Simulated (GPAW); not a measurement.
Consider BaO (P6_3/mmc).

```
Ba O
1.0
     3.81863    0.00000    0.00000
    -1.90932    3.30703    0.00000
     0.00000    0.00000    6.65420
Ba O
2 2
Direct
  0.66667 0.33333 0.75000
  0.33333 0.66667 0.25000
  0.00000 0.00000 0.00000
  0.00000 0.00000 0.50000
```

Absorber: atom 3, with 6 Ba at 2.76 Å (octahedral, site symmetry -3m). Method: GPAW, LDA, full core hole (charged cell), 12-atom cell with 6.6 Å between holes, 3×3×3 k points, dipole transitions, Gaussian full width 0.9 eV up to 4 eV, rising linearly to 3.5 eV at 25 eV.

Q: What does the O K edge look like?

Main maxima up to 24 eV above the zero (height): 2.1 eV (1.91), 3.7 eV (1.75), 4.7 eV (1.73), 10.4 eV (0.92), 13.8 eV (1.08) and 21.1 eV (1.05). A K edge sees empty p states on the absorber. The total-energy difference plus the lowest empty eigenvalue puts the zero at 533.57 eV. One term is added: -8.83 eV, since the hole is spin-paired here and a spin-polarised one costs that much less in the free atom (computed apart). The photon energy is then 524.74 eV. The functional and the charged cell's background leave an error in such absolute values: in the free atom LDA prices this hole 4.1 eV below PBE (computed apart), and PBE is itself good to a few eV.

The O K spectrum (energy from the lowest empty level; intensity scaled to a mean of 1 over the first 20 eV; polarised curves are means over the symmetry-equivalent atoms):

| E (eV) | isotropic | ε ⊥ c | ε ∥ c |
| --- | --- | --- | --- |
| -2.0 | 0.00 | 0.00 | 0.00 |
| -1.5 | 0.00 | 0.00 | 0.00 |
| -1.0 | 0.00 | 0.00 | 0.00 |
| -0.5 | 0.01 | 0.00 | 0.02 |
| 0.0 | 0.10 | 0.02 | 0.26 |
| 0.5 | 0.35 | 0.11 | 0.83 |
| 1.0 | 0.70 | 0.55 | 1.02 |
| 1.5 | 1.42 | 1.54 | 1.19 |
| 2.0 | 1.88 | 2.36 | 0.93 |
| 2.5 | 1.77 | 2.31 | 0.68 |
| 3.0 | 1.53 | 1.73 | 1.15 |
| 3.5 | 1.69 | 1.54 | 2.00 |
| 4.0 | 1.68 | 1.54 | 1.97 |
| 4.5 | 1.70 | 1.78 | 1.55 |
| 5.0 | 1.62 | 1.49 | 1.87 |
| 5.5 | 1.26 | 1.01 | 1.75 |
| 6.0 | 1.03 | 0.92 | 1.26 |
| 6.5 | 0.82 | 0.74 | 0.98 |
| 7.0 | 0.64 | 0.51 | 0.91 |
| 7.5 | 0.54 | 0.40 | 0.82 |
| 8.0 | 0.55 | 0.42 | 0.81 |
| 8.5 | 0.69 | 0.58 | 0.91 |
| 9.0 | 0.82 | 0.76 | 0.95 |
| 9.5 | 0.88 | 0.89 | 0.86 |
| 10.0 | 0.91 | 1.00 | 0.74 |
| 10.5 | 0.92 | 1.04 | 0.68 |
| 11.0 | 0.89 | 0.97 | 0.72 |
| 11.5 | 0.85 | 0.87 | 0.79 |
| 12.0 | 0.84 | 0.85 | 0.83 |
| 12.5 | 0.90 | 0.92 | 0.86 |
| 13.0 | 1.00 | 1.04 | 0.92 |
| 13.5 | 1.07 | 1.11 | 0.99 |
| 14.0 | 1.07 | 1.10 | 1.02 |
| 14.5 | 1.01 | 1.02 | 0.98 |
| 15.0 | 0.93 | 0.94 | 0.91 |
| 15.5 | 0.90 | 0.92 | 0.86 |
| 16.0 | 0.91 | 0.95 | 0.84 |
| 16.5 | 0.91 | 0.97 | 0.79 |
| 17.0 | 0.86 | 0.94 | 0.70 |
| 17.5 | 0.79 | 0.88 | 0.60 |
| 18.0 | 0.72 | 0.81 | 0.54 |
| 18.5 | 0.71 | 0.77 | 0.57 |
| 19.0 | 0.75 | 0.78 | 0.68 |
| 19.5 | 0.84 | 0.83 | 0.85 |
| 20.0 | 0.93 | 0.89 | 1.01 |
| 20.5 | 1.01 | 0.95 | 1.14 |
| 21.0 | 1.05 | 0.98 | 1.19 |
| 21.5 | 1.03 | 0.97 | 1.17 |
| 22.0 | 0.98 | 0.93 | 1.09 |
| 22.5 | 0.91 | 0.87 | 0.98 |
| 23.0 | 0.84 | 0.83 | 0.86 |
| 23.5 | 0.78 | 0.79 | 0.77 |
| 24.0 | 0.74 | 0.76 | 0.72 |
| 24.5 | 0.72 | 0.73 | 0.71 |
| 25.0 | 0.70 | 0.70 | 0.72 |
| 25.5 | 0.70 | 0.68 | 0.75 |
| 26.0 | 0.70 | 0.66 | 0.79 |
| 26.5 | 0.72 | 0.66 | 0.84 |
| 27.0 | 0.74 | 0.67 | 0.89 |
| 27.5 | 0.76 | 0.68 | 0.93 |
| 28.0 | 0.78 | 0.69 | 0.95 |
| 28.5 | 0.78 | 0.70 | 0.95 |
| 29.0 | 0.78 | 0.70 | 0.92 |
| 29.5 | 0.76 | 0.71 | 0.87 |
| 30.0 | 0.75 | 0.72 | 0.80 |
| 30.5 | 0.74 | 0.74 | 0.73 |

The mesh is coarse (0.37 Å⁻¹ between points), so small maxima may be mesh ripples. The structure is a computed Materials Project entry and may be a hypothetical form.

Wall times of the underlying runs (GPAW, LDA, BaO, cutoff 500 eV), all on 2 MPI ranks of Arm Neoverse V2, shared host:

| run | atoms | k-mesh | spectrum's k-mesh | empty bands | core hole | wall time |
| --- | --- | --- | --- | --- | --- | --- |
| SCF | 4 | 8×8×4 | – | – | – | 30 s |
| core-level spectrum | 12 | 2×2×2 | 3×3×3 | 153 | FCH | 5.5 min |

[Banner, clock and machine lines of the logs are left out without a mark of their own.]

[Logs are printed without paths, hosts, clocks, repeated set-up lines and the standing remarks that a program may print on its own settings, such as how far it seeks lower states.]

[Hosts, paths, dates, database ids (printed as entryN), source tags and the programs' standing remarks are cut or masked in the printed files.]

[Lists of maxima count a maximum above −3 eV only where it reaches 4 % of the highest in the window and stands out from its surroundings by 2 % of it (1.5 % where it reaches 55 %); shoulders and weaker maxima are passed over, and of the rest the first, up to two pre-edge ones and the few strongest are named.]
